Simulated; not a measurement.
# MgSc2S4 (Fd-3m): Y_Sc, q = +1

How does the lattice of MgSc2S4 (Fd-3m) respond to Y_Sc at charge +1, and which states lie at the filling edge? The model is a cell of 56 host atoms with 1 Sc taken out and 1 Y put in.

Method: plane-wave PAW DFT, PBEsol and LDA; relaxation and single points of a defect supercell at fixed charge in a uniform background.

## (1) The starting structure

The cell holds 56 atoms: 8 Mg, 15 Sc, 1 Y and 32 S. Its edges and angles: a = 10.581 Å, b = 10.581 Å, c = 10.581 Å, α = 90.0°, β = 90.0°, γ = 90.0°. It derives from MgSc2S4 (space group Fd-3m). Nearest the centre at fractional (0.625, 0.375, 0.375): Y23 at 0.00 Å, S31 at 2.56 Å, S51 at 2.56 Å, S41 at 2.56 Å, S40 at 2.56 Å, S47 at 2.56 Å, S55 at 2.56 Å, Sc13 at 3.74 Å. The cell carries charge +1.

The host's dielectric constants go in as inputs: 6.61 for the electrons alone, 15.67 with the ions, from a response run on this crystal (DFPT, PBEsol) at that run's own cell.

The cell's shortest repeat is 10.6 Å.

The total moment is held at 1 μB.

## (2) Geometry, PBEsol

Each atom starts 0.05 Å or so off its site in a random direction: a symmetric start keeps its symmetry, and would miss off-centre moves and Jahn–Teller distortions. Forces are taken at one point at (¼, ¼, ¼). The cell holds 1 electron fewer than the neutral one, with a uniform background that keeps it neutral on the whole. The electron count is odd, so at least one spin is unpaired; this run locks the moment at 1 μB.

Contents of qp1_M1.relax/input.yaml:

```yaml
crystal:
  lattice:
    - [10.58071308, 0.0, 0.0]
    - [0.0, 10.58071308, 0.0]
    - [0.0, 0.0, 10.58071308]
  atoms:
    - { symbol: Mg, position: [0.0, 0.0, 0.0] }
    - { symbol: Mg, position: [0.0, 0.5, 0.5] }
    - { symbol: Mg, position: [0.5, 0.0, 0.5] }
    - { symbol: Mg, position: [0.5, 0.5, 0.0] }
    - { symbol: Mg, position: [0.25, 0.25, 0.25] }
    - { symbol: Mg, position: [0.25, 0.75, 0.75] }
    - { symbol: Mg, position: [0.75, 0.25, 0.75] }
    - { symbol: Mg, position: [0.75, 0.75, 0.25] }
    - { symbol: Sc, position: [0.125, 0.125, 0.625] }
    - { symbol: Sc, position: [0.125, 0.625, 0.125] }
    - { symbol: Sc, position: [0.625, 0.125, 0.125] }
    - { symbol: Sc, position: [0.625, 0.625, 0.625] }
    - { symbol: Sc, position: [0.375, 0.375, 0.625] }
    - { symbol: Sc, position: [0.375, 0.875, 0.125] }
    - { symbol: Sc, position: [0.875, 0.375, 0.125] }
    - { symbol: Sc, position: [0.875, 0.875, 0.625] }
    - { symbol: Sc, position: [0.375, 0.125, 0.875] }
    - { symbol: Sc, position: [0.375, 0.625, 0.375] }
    - { symbol: Sc, position: [0.875, 0.125, 0.375] }
    - { symbol: Sc, position: [0.875, 0.625, 0.875] }
    - { symbol: Sc, position: [0.125, 0.375, 0.875] }
    - { symbol: Sc, position: [0.125, 0.875, 0.375] }
    - { symbol: Sc, position: [0.625, 0.375, 0.375] }
    - { symbol: Sc, position: [0.625, 0.875, 0.875] }
    - { symbol: S, position: [0.38308278, 0.11691722, 0.11691722] }
    - { symbol: S, position: [0.38308278, 0.61691722, 0.61691722] }
    - { symbol: S, position: [0.88308278, 0.11691722, 0.61691722] }
    - { symbol: S, position: [0.88308278, 0.61691722, 0.11691722] }
    - { symbol: S, position: [0.36691722, 0.36691722, 0.86691722] }
    - { symbol: S, position: [0.36691722, 0.86691722, 0.36691722] }
    - { symbol: S, position: [0.86691722, 0.36691722, 0.36691722] }
    - { symbol: S, position: [0.86691722, 0.86691722, 0.86691722] }
    - { symbol: S, position: [0.36691722, 0.13308278, 0.63308278] }
    - { symbol: S, position: [0.36691722, 0.63308278, 0.13308278] }
    - { symbol: S, position: [0.86691722, 0.13308278, 0.13308278] }
    - { symbol: S, position: [0.86691722, 0.63308278, 0.63308278] }
    - { symbol: S, position: [0.11691722, 0.11691722, 0.38308278] }
    - { symbol: S, position: [0.11691722, 0.61691722, 0.88308278] }
    - { symbol: S, position: [0.61691722, 0.11691722, 0.88308278] }
    - { symbol: S, position: [0.61691722, 0.61691722, 0.38308278] }
    - { symbol: S, position: [0.38308278, 0.38308278, 0.38308278] }
    - { symbol: S, position: [0.38308278, 0.88308278, 0.88308278] }
    - { symbol: S, position: [0.88308278, 0.38308278, 0.88308278] }
    - { symbol: S, position: [0.88308278, 0.88308278, 0.38308278] }
    - { symbol: S, position: [0.13308278, 0.36691722, 0.63308278] }
    - { symbol: S, position: [0.13308278, 0.86691722, 0.13308278] }
    - { symbol: S, position: [0.63308278, 0.36691722, 0.13308278] }
    - { symbol: S, position: [0.63308278, 0.86691722, 0.63308278] }
    - { symbol: S, position: [0.13308278, 0.13308278, 0.86691722] }
    - { symbol: S, position: [0.13308278, 0.63308278, 0.36691722] }
    - { symbol: S, position: [0.63308278, 0.13308278, 0.36691722] }
    - { symbol: S, position: [0.63308278, 0.63308278, 0.86691722] }
    - { symbol: S, position: [0.11691722, 0.38308278, 0.11691722] }
    - { symbol: S, position: [0.11691722, 0.88308278, 0.61691722] }
    - { symbol: S, position: [0.61691722, 0.38308278, 0.61691722] }
    - { symbol: S, position: [0.61691722, 0.88308278, 0.11691722] }
  supercell: [1, 1, 1]
  defects: [{ substitution: { at: 22, symbol: "Y" } }]
total_charge: 1
basis:
  ecutwfc: 420
  xc_grid: 2
hamiltonian:
  xc: pbesol
kpoints:
  mp_grid: { grid: [1, 1, 1], shift: [0.25, 0.25, 0.25] }
magnetization:
  spin_polarized: true
  initial_magnetization: 1
  spin_locking: { lock_magnetization: hard }
scf:
  occupations: { method: fixed }
  max_iter: 80
output:
  forces: true
  charged_corrections: { epsilon: 6.61, static_epsilon: 15.67 }
relax:
  f_tol: 0.02
  max_steps: 80
  random_displacement: { amplitude: 0.05, seed: 4173 }
checkpoint:
  write: "../qp1_M1.relax.run"
  compress: false
  write_wavefunctions: true
  write_every: 100000
```

Launch:

```
dft run input.yaml --threads 4 --pin off --max-ram 7536MiB --backend cpu --events-out ev --progress --plain --runs-dir out
```

Numbers of over 12 decimals in the logs are rounded to 6 here.

Log:

```text
[... repeated set-up lines and file paths are left out, and long positions are rounded to six places ...]
Engine: dft, aarch64-unknown-linux-gnu
Pseudopotentials: kind: paw
Pseudopotential: Mg, paw, valence charge 10, recommended cutoff 420 eV (normal), Mg.paw
Pseudopotential: Sc, paw, valence charge 11, recommended cutoff 420 eV (normal), Sc.paw
Pseudopotential: Y, paw, valence charge 11, recommended cutoff 420 eV (normal), Y.paw
Pseudopotential: S, paw, valence charge 6, recommended cutoff 420 eV (normal), S.paw
Functional definition: PBEsol
  exchange = pbesol_x
  correlation = pbesol_c
Crystal: 56 atoms, lattice volume = 1184.527 Å³
Basis set: ecut = 420 eV, 23031 PW (Γ), exchange–correlation on 144×144×144 points (8 copies of the dense FFT grid, shifted against one another)
Bands: 280, of which v1, the nominal top of the filled ones, is band 224 counted from 1 (223 counted from 0)
Symmetry: 1 space group operations
k-points: 1
Non-local potential: Mg, projectors of the file, l = 0: 3, l = 1: 2, l = 2: 1
Non-local potential: Sc, projectors of the file, l = 0: 3, l = 1: 2, l = 2: 3, l = 3: 1
Non-local potential: Y, projectors of the file, l = 0: 3, l = 1: 2, l = 2: 2, l = 3: 1
Non-local potential: S, projectors of the file, l = 0: 2, l = 1: 2, l = 2: 2
PAW form: soft (Blöchl's): semilocal exchange-correlation on the pseudo side does not see the compensation charge
PAW frozen core: Mg, regenerated for the run's functional, and the local potential with it (the file was generated under x = pbe(κ = 0.804, μ = 0.219515), c = pbe(β = 0.066725))
PAW frozen core: Sc, regenerated for the run's functional, and the local potential with it (the file was generated under x = pbe(κ = 0.804, μ = 0.219515), c = pbe(β = 0.066725))
PAW frozen core: Y, regenerated for the run's functional, and the local potential with it (the file was generated under x = pbe(κ = 0.804, μ = 0.219515), c = pbe(β = 0.066725))
PAW frozen core: S, regenerated for the run's functional, and the local potential with it (the file was generated under x = pbe(κ = 0.804, μ = 0.219515), c = pbe(β = 0.066725))
PAW one-centre angular grid: Mg, 110 points (default); XC on 64 Gauss nodes
PAW one-centre angular grid: Sc, 590 points (default); XC on 64 Gauss nodes
PAW one-centre angular grid: Y, 590 points (default); XC on 64 Gauss nodes
PAW one-centre angular grid: S, 110 points (default); XC on 64 Gauss nodes
Initial density: superposition of atomic densities (chi_scale 0.1, normalization cell, long waves kept (reshape's long-wave potential 0.04 eV rms))
Starting moments: Σ|m| = 1 μB on 56 of 56 sites
Initial wavefunctions: pseudopotential atomic-orbital guess
Functional: x = pbesol(κ = 0.804, μ = 0.123457), c = pbesol(β = 0.046)
SCF iter   1: F=—  HF=-79195.442621 eV  |F-HF|=—  |Δ(HF+E_count)|=         —  Δρ=2.08e-2 (↑1.99e-2 ↓2.08e-2)  dr2=4.49e1  dr2_m=1.55e-2  M=1.000 μB ∫|m|=1.010 μB  β_m=0.30  ethr=3.10e-3  ⟨swp⟩=3.0  Hψ=1700  notcnv=0  defer=100
preconditioner: auto → Resta (q_TF=auto, 2.319 Å⁻¹)  ε∞=7.0  [insulator: Δε(μ)=0.020 eV  Ē_g=7.038 eV  n_scr=250 (ndim 8)  ℏωp=17.2 eV  f_vac=0.000  ε∞_Penn≈7.0]
spin=Collinear: Resta preconditioning applied to the charge; magnetization (m = ρ↑ − ρ↓) channel mixes plain (no charge-response kernel on spin).
SCF iter   2: F=—  HF=-79189.689310 eV  |F-HF|=—  |Δ(HF+E_count)|=    5.75e0  Δρ=1.33e-2 (↑1.29e-2 ↓1.33e-2)  dr2=1.72e1  dr2_m=7.85e-3  M=1.000 μB ∫|m|=1.022 μB  β_m=0.52  ethr=3.10e-3  ⟨swp⟩=3.0  Hψ=796  notcnv=0  defer=100
SCF iter   3: F=—  HF=-79186.346032 eV  |F-HF|=—  |Δ(HF+E_count)|=    3.34e0  Δρ=4.33e-3 (↑4.26e-3 ↓4.33e-3)  dr2=1.62e0  dr2_m=1.23e-3  M=1.000 μB ∫|m|=1.072 μB  β_m=0.60  ethr=3.10e-3  ⟨swp⟩=3.0  Hψ=666  notcnv=0  defer=100
SCF iter   4: F=—  HF=-79186.180829 eV  |F-HF|=—  |Δ(HF+E_count)|=   1.65e-1  Δρ=1.46e-3 (↑1.46e-3 ↓1.46e-3)  dr2=1.45e-1  dr2_m=9.57e-5  M=1.000 μB ∫|m|=1.103 μB  β_m=0.80  ethr=3.63e-4  ⟨swp⟩=3.0  Hψ=656  notcnv=0  defer=108
SCF iter   5: F=—  HF=-79186.222944 eV  |F-HF|=—  |Δ(HF+E_count)|=   4.21e-2  Δρ=3.84e-4 (↑3.74e-4 ↓3.84e-4)  dr2=9.99e-3  dr2_m=1.40e-5  M=1.000 μB ∫|m|=1.111 μB  β_m=0.90  ethr=3.24e-5  ⟨swp⟩=2.0  Hψ=655  notcnv=0  defer=109
SCF iter   6: F=—  HF=-79186.234142 eV  |F-HF|=—  |Δ(HF+E_count)|=   1.12e-2  Δρ=1.90e-4 (↑1.76e-4 ↓1.90e-4)  dr2=2.54e-3  dr2_m=1.10e-5  M=1.000 μB ∫|m|=1.110 μB  β_m=0.86  ethr=2.23e-6  ⟨swp⟩=2.0  Hψ=819  notcnv=0  defer=109
SCF iter   7: F=—  HF=-79186.235204 eV  |F-HF|=—  |Δ(HF+E_count)|=   1.06e-3  Δρ=5.11e-5 (↑5.07e-5 ↓5.11e-5)  dr2=1.74e-4  dr2_m=2.02e-7  M=1.000 μB ∫|m|=1.110 μB  β_m=0.93  ethr=5.68e-7  ⟨swp⟩=2.0  Hψ=893  notcnv=0  defer=109
SCF iter   8: F=—  HF=-79186.235369 eV  |F-HF|=—  |Δ(HF+E_count)|=   1.66e-4  Δρ=1.67e-5 (↑1.60e-5 ↓1.67e-5)  dr2=1.58e-5  dr2_m=2.41e-8  M=1.000 μB ∫|m|=1.109 μB  β_m=0.94  ethr=3.90e-8  ⟨swp⟩=2.0  Hψ=889  notcnv=0  defer=109
SCF iter   9: F=-79186.235382 eV  HF=-79186.235383 eV  |F-HF|=1.81e-7  |Δ(HF+E_count)|=   1.33e-5  Δρ=4.95e-6 (↑4.74e-6 ↓4.95e-6)  dr2=1.46e-6  dr2_m=5.23e-9  M=1.000 μB ∫|m|=1.109 μB  ethr=2.24e-9  ⟨swp⟩=3.5  Hψ=1367  notcnv=0
SCF 1 converged in 9 iterations: F = -79186.235382 eV  dr2 = 1.46e-6
  greatest PAW one-centre occupation: 1.000 electrons in one spin orbital (limit 2), on the Mg atom at site 7 (counted from 0), in its partial waves of l = 0
relax step   1: F+E_penalty+E_count = -79186.23538247 eV  Δ(F+E_penalty+E_count) = +0.000e0 eV  max|allowed force component| = 1.525e0 eV/Å  Δτ_max = 0.0000 Å  (9 SCF iters, dr2 threshold 1.00e-5 eV, accepted)
[... the SCF cycles and remarks between the steps are left out from here to the last step ...]
relax step   2: F+E_penalty+E_count = -79186.80279378 eV  Δ(F+E_penalty+E_count) = -5.674e-1 eV  max|allowed force component| = 4.800e-1 eV/Å  Δτ_max = 0.1966 Å  (5 SCF iters, dr2 threshold 1.00e-4 eV, accepted)
relax step   3: F+E_penalty+E_count = -79186.97561970 eV  Δ(F+E_penalty+E_count) = -1.728e-1 eV  max|allowed force component| = 2.836e-2 eV/Å  Δτ_max = 0.0730 Å  (6 SCF iters, dr2 threshold 1.44e-5 eV, accepted)
SCF iter   1: F=—  HF=-79186.975731 eV  |F-HF|=—  |Δ(HF+E_count)|=         —  Δρ=1.90e-4 (↑1.71e-4 ↓1.90e-4)  dr2=1.29e-3  dr2_m=1.05e-5  M=1.000 μB ∫|m|=1.114 μB  β_m=0.30  ethr=3.78e-6  ⟨swp⟩=5.0  Hψ=1027  notcnv=0  defer=109
SCF iter   2: F=—  HF=-79186.975621 eV  |F-HF|=—  |Δ(HF+E_count)|=   1.10e-4  Δρ=1.34e-4 (↑1.21e-4 ↓1.34e-4)  dr2=5.48e-4  dr2_m=5.02e-6  M=1.000 μB ∫|m|=1.114 μB  β_m=0.60  ethr=2.89e-7  ⟨swp⟩=1.0  Hψ=598  notcnv=0  defer=108
SCF iter   3: F=—  HF=-79186.975555 eV  |F-HF|=—  |Δ(HF+E_count)|=   6.55e-5  Δρ=2.31e-5 (↑2.14e-5 ↓2.31e-5)  dr2=1.73e-5  dr2_m=2.78e-7  M=1.000 μB ∫|m|=1.114 μB  β_m=0.69  ethr=1.23e-7  ⟨swp⟩=2.0  Hψ=859  notcnv=0  defer=100
SCF iter   4: F=—  HF=-79186.976485 eV  |F-HF|=—  |Δ(HF+E_count)|=   9.29e-4  Δρ=5.78e-6 (↑5.73e-6 ↓5.78e-6)  dr2=2.41e-6  dr2_m=1.45e-8  M=1.000 μB ∫|m|=1.114 μB  β_m=0.82  ethr=3.87e-9  ⟨swp⟩=2.5  Hψ=994  notcnv=0  defer=100
SCF iter   5: F=—  HF=-79186.976486 eV  |F-HF|=—  |Δ(HF+E_count)|=   1.01e-6  Δρ=2.19e-6 (↑1.73e-6 ↓2.19e-6)  dr2=3.71e-7  dr2_m=4.78e-9  M=1.000 μB ∫|m|=1.114 μB  β_m=0.91  ethr=5.39e-10  ⟨swp⟩=2.0  Hψ=651  notcnv=0  defer=100
iter 6 did not close the SCF: its close was put off for a magnetic moment that had not settled (scf_convergence_deferred on its scf_iter line)
SCF iter   6: F=-79186.976486 eV  HF=-79186.976486 eV  |F-HF|=2.73e-8  |Δ(HF+E_count)|=   1.37e-7  Δρ=1.20e-6 (↑7.65e-7 ↓1.20e-6)  dr2=8.08e-8  dr2_m=1.72e-9  M=1.000 μB ∫|m|=1.114 μB  β_m=0.88  ethr=2.24e-11  ⟨swp⟩=3.5  Hψ=1463  notcnv=0
SCF iter   7: F=-79186.976486 eV  HF=-79186.976486 eV  |F-HF|=6.26e-10  |Δ(HF+E_count)|=   9.40e-9  Δρ=3.28e-7 (↑2.95e-7 ↓3.28e-7)  dr2=9.59e-9  dr2_m=3.58e-11  M=1.000 μB ∫|m|=1.114 μB  ethr=1.81e-11  ⟨swp⟩=2.0  Hψ=1282  notcnv=0
SCF 4 converged in 7 iterations: F = -79186.976486 eV  dr2 = 9.59e-9
relax step   4: F+E_penalty+E_count = -79186.97648580 eV  Δ(F+E_penalty+E_count) = -8.661e-4 eV  max|allowed force component| = 9.418e-3 eV/Å  Δτ_max = 0.0073 Å  (7 SCF iters, accepted)
NSCF: frozen V_eff on 1 k-points
the band table was solved once a step of the walk had ended and its energy, with any forces and stress, was formed, with the checks that follow a solve (2409 applications of the Hamiltonian). They found nothing against the state; [...]
SCF converged after 7 iterations
Stability checked in part: among states of this total moment the steps that led to this state did not find it unstable. No probe was made; neither looks for a lower state of another moment (fixed_total_moment; see scf.lower_state_search)
Magnetization: 1.0000 μB (224.0000 up, 223.0000 down)
Absolute magnetization: 1.1150 μB (∫|ρ↑−ρ↓|, with the PAW one-centre terms)
Spin contamination: 0.0004 ħ² per cell (⟨S²⟩ above its minimum at these occupations)
Per-site moments (μB) at R_I (Å): [(0.000537711, 1.002292), (0.000480441, 1.002759), (0.000542103, 1.002235), [... 53 left out ...]
Free energy (F): -79186.976486 eV
Harris-Foulkes:  -79186.976486 eV  (|F-HF|=6.26e-10)
Internal energy: -79186.976486 eV  (E = F + TS)
E sigma→0 (E₀):  -79186.976486 eV
Fermi energy:    5.859510 (↑ 5.844267, ↓ 5.859510) eV
--- Per-component energies (eV) ---
  E_band       = -5740.175873
  E_kinetic    = 8278.099071
  E_local      = -33092.773386  (includes V_loc(G=0)·N_el)
  E_nonlocal   = 2942.888195
  E_hartree    = 11767.351933
  E_xc         = -5058.411009
  E_vxc        = -5260.922688  (∫ρ·V_xc dr)
  E_paw        = -37682.501059  (= ΣΔE_a)
  E_vpaw       = -2142.170879  (= ΣTr[D̂ρ^β])
  E_aug_tail   = 0.000183  (compensation charges beyond the density's cutoff)
  E_ewald      = -26346.167839
  E_core_change = 4.537424  (= ΣΔE_core)
  E_smearing   = -0.000000  (= −TS)
  E_closure    = -0.000000  (closes the sum)
  E_deformation_potential = 13.598939  (in the stress; not in F)
  Σ components = -79186.976486   (vs F -79186.976486, Δ=0.00e0)
--- Forces (eV/Å), atoms counted from 1 ---
  atom   1  Mg    -0.00238981    -0.00135381    -0.00080715
  atom   2  Mg    -0.00384728    -0.00147859     0.00071866
  [... 8 atoms left out ...]
  atom  11  Sc     0.00188585    -0.00299572    -0.00344238
  [... 1 atom left out ...]
  atom  13  Sc    -0.00352965     0.00044538     0.00213231
  [... 4 atoms left out ...]
  atom  18  Sc    -0.00583574     0.00394218     0.00105008
  [... 4 atoms left out ...]
  atom  23  Y      0.00050324     0.00112412     0.00125176
  [... 7 atoms left out ...]
  atom  31  S     -0.00375027     0.00150855     0.00242902
  [... 8 atoms left out ...]
  atom  40  S      0.00252622    -0.00027127     0.00196039
  atom  41  S      0.00402555    -0.00257308    -0.00349255
  [... 5 atoms left out ...]
  atom  47  S     -0.00466108     0.00115862    -0.00149404
  [... 3 atoms left out ...]
  atom  51  S     -0.00224418     0.00073331    -0.00254592
  [... 3 atoms left out ...]
  atom  55  S      0.00352338     0.00135620     0.00005015
  [... 1 atom left out ...]
  max |Σ_I F_I| component: 1.71e-5 eV/Å
--- Charged-cell corrections in eV (Makov–Payne, q = +1.000 e, ε = 15.670) ---
  F (periodic)     = -79186.976486  (uncorrected; the corrections below are reported, never added to it)
  E_corr1          = +0.123209  (monopole, q²α_M/2εL)
  F Makov-Payne    = -79186.853277  (F + E_corr1; no measured alignment; for a localised charge, not one spread in a band: unchecked)
  no potential alignment in this run, which stands beside a crystal: run the host's input off dft write-host-input, and read the two finished runs by dft place-levels (neither reads a slab, a wire or a sheet, whose cell leaves a vacuum)
--- Band table (eV) ---
  k-point 0 ↑: bands = ["-68.3439", "-68.3433", "-68.3417", "-68.3412", [... 272 left out ...] "10.2087", "10.2403", "10.2445", "10.3216"]
  k-point 0 ↓: bands = ["-68.3439", "-68.3432", "-68.3416", "-68.3411", [... 272 left out ...] "10.2135", "10.2453", "10.2479", "10.3270"]
--- Relaxed structure (4 steps of the walk, 4 accepted, 0 SCFs on fresh bases) ---
  F+E_penalty+E_count = -79186.97648580 eV   max|allowed force component| = 9.418e-3 eV/Å
  atoms:
    - { symbol: Mg, position: [0.001255, -0.001433, -0.000722] }
    - { symbol: Mg, position: [0.000235, 0.501255, 0.501933] }
    [... 8 atoms left out ...]
    - { symbol: Sc, position: [0.626787, 0.121712, 0.122320] }
    [... 1 atom left out ...]
    - { symbol: Sc, position: [0.371616, 0.377083, 0.628827] }
    [... 4 atoms left out ...]
    - { symbol: Sc, position: [0.371692, 0.628104, 0.377699] }
    [... 4 atoms left out ...]
    - { symbol: Y, position: [0.624577, 0.374824, 0.375614] }
    [... 7 atoms left out ...]
    - { symbol: S, position: [0.878009, 0.363325, 0.364001] }
    [... 8 atoms left out ...]
    - { symbol: S, position: [0.613196, 0.628017, 0.386955] }
    - { symbol: S, position: [0.371138, 0.386442, 0.387142] }
    [... 5 atoms left out ...]
    - { symbol: S, position: [0.635981, 0.363465, 0.122433] }
    [... 3 atoms left out ...]
    - { symbol: S, position: [0.636011, 0.121657, 0.364144] }
    [... 3 atoms left out ...]
    - { symbol: S, position: [0.613161, 0.386297, 0.628784] }
    [... 1 atom left out ...]
```

Wall time 2 min (4 threads of Arm Neoverse V1, shared host); peak memory 3.5 GiB; 7.8 min of CPU time.

Relaxation path:

```csv
step,energy less that of the first step (eV),largest force component (eV/Å)
1,0.0000,1.5250
2,-0.5674,0.4800
3,-0.7402,0.0284
4,-0.7411,0.0094
```

The atoms that moved most (Å, from the sites as typed, ahead of the random displacement, the mean shift of all atoms taken out):

```csv
atom,dx,dy,dz,length
S41,-0.122,0.037,0.037,0.133
S31,0.122,-0.037,-0.037,0.132
S51,0.035,-0.120,-0.035,0.130
S55,-0.035,0.035,0.119,0.129
S47,0.035,-0.035,-0.119,0.129
S40,-0.035,0.119,0.035,0.128
Sc11,0.023,-0.034,-0.034,0.053
Sc12,-0.023,0.034,0.034,0.053
```

The largest force component ends at 0.0094 eV/Å, within the tolerance of 0.02 eV/Å. The energy fell by 0.74 eV, counted from the randomly displaced start.

Neighbours of Y23 at the end:

```csv
atom,distance (Å)
S51,2.684
S55,2.684
S47,2.684
S40,2.684
S31,2.687
S41,2.687
Sc19,3.787
Sc18,3.787
Sc13,3.787
Sc15,3.787
Sc11,3.789
Sc12,3.789
```

(Continued in part 2 of 2.)

[Logs are printed without paths, hosts, clocks, repeated set-up lines and the standing remarks that a program may print on its own settings, such as how far it seeks lower states.]

[Hosts, paths, dates, database ids (printed as entryN), source tags and the programs' standing remarks are cut or masked in the printed files.]

[A defect's name tells the site on which it was built; relaxed atoms can leave that site.]

[For some hosts the program warned that the k-mesh of the response run may be too coarse for force constants and the static dielectric constant; such warnings are not shown here.]
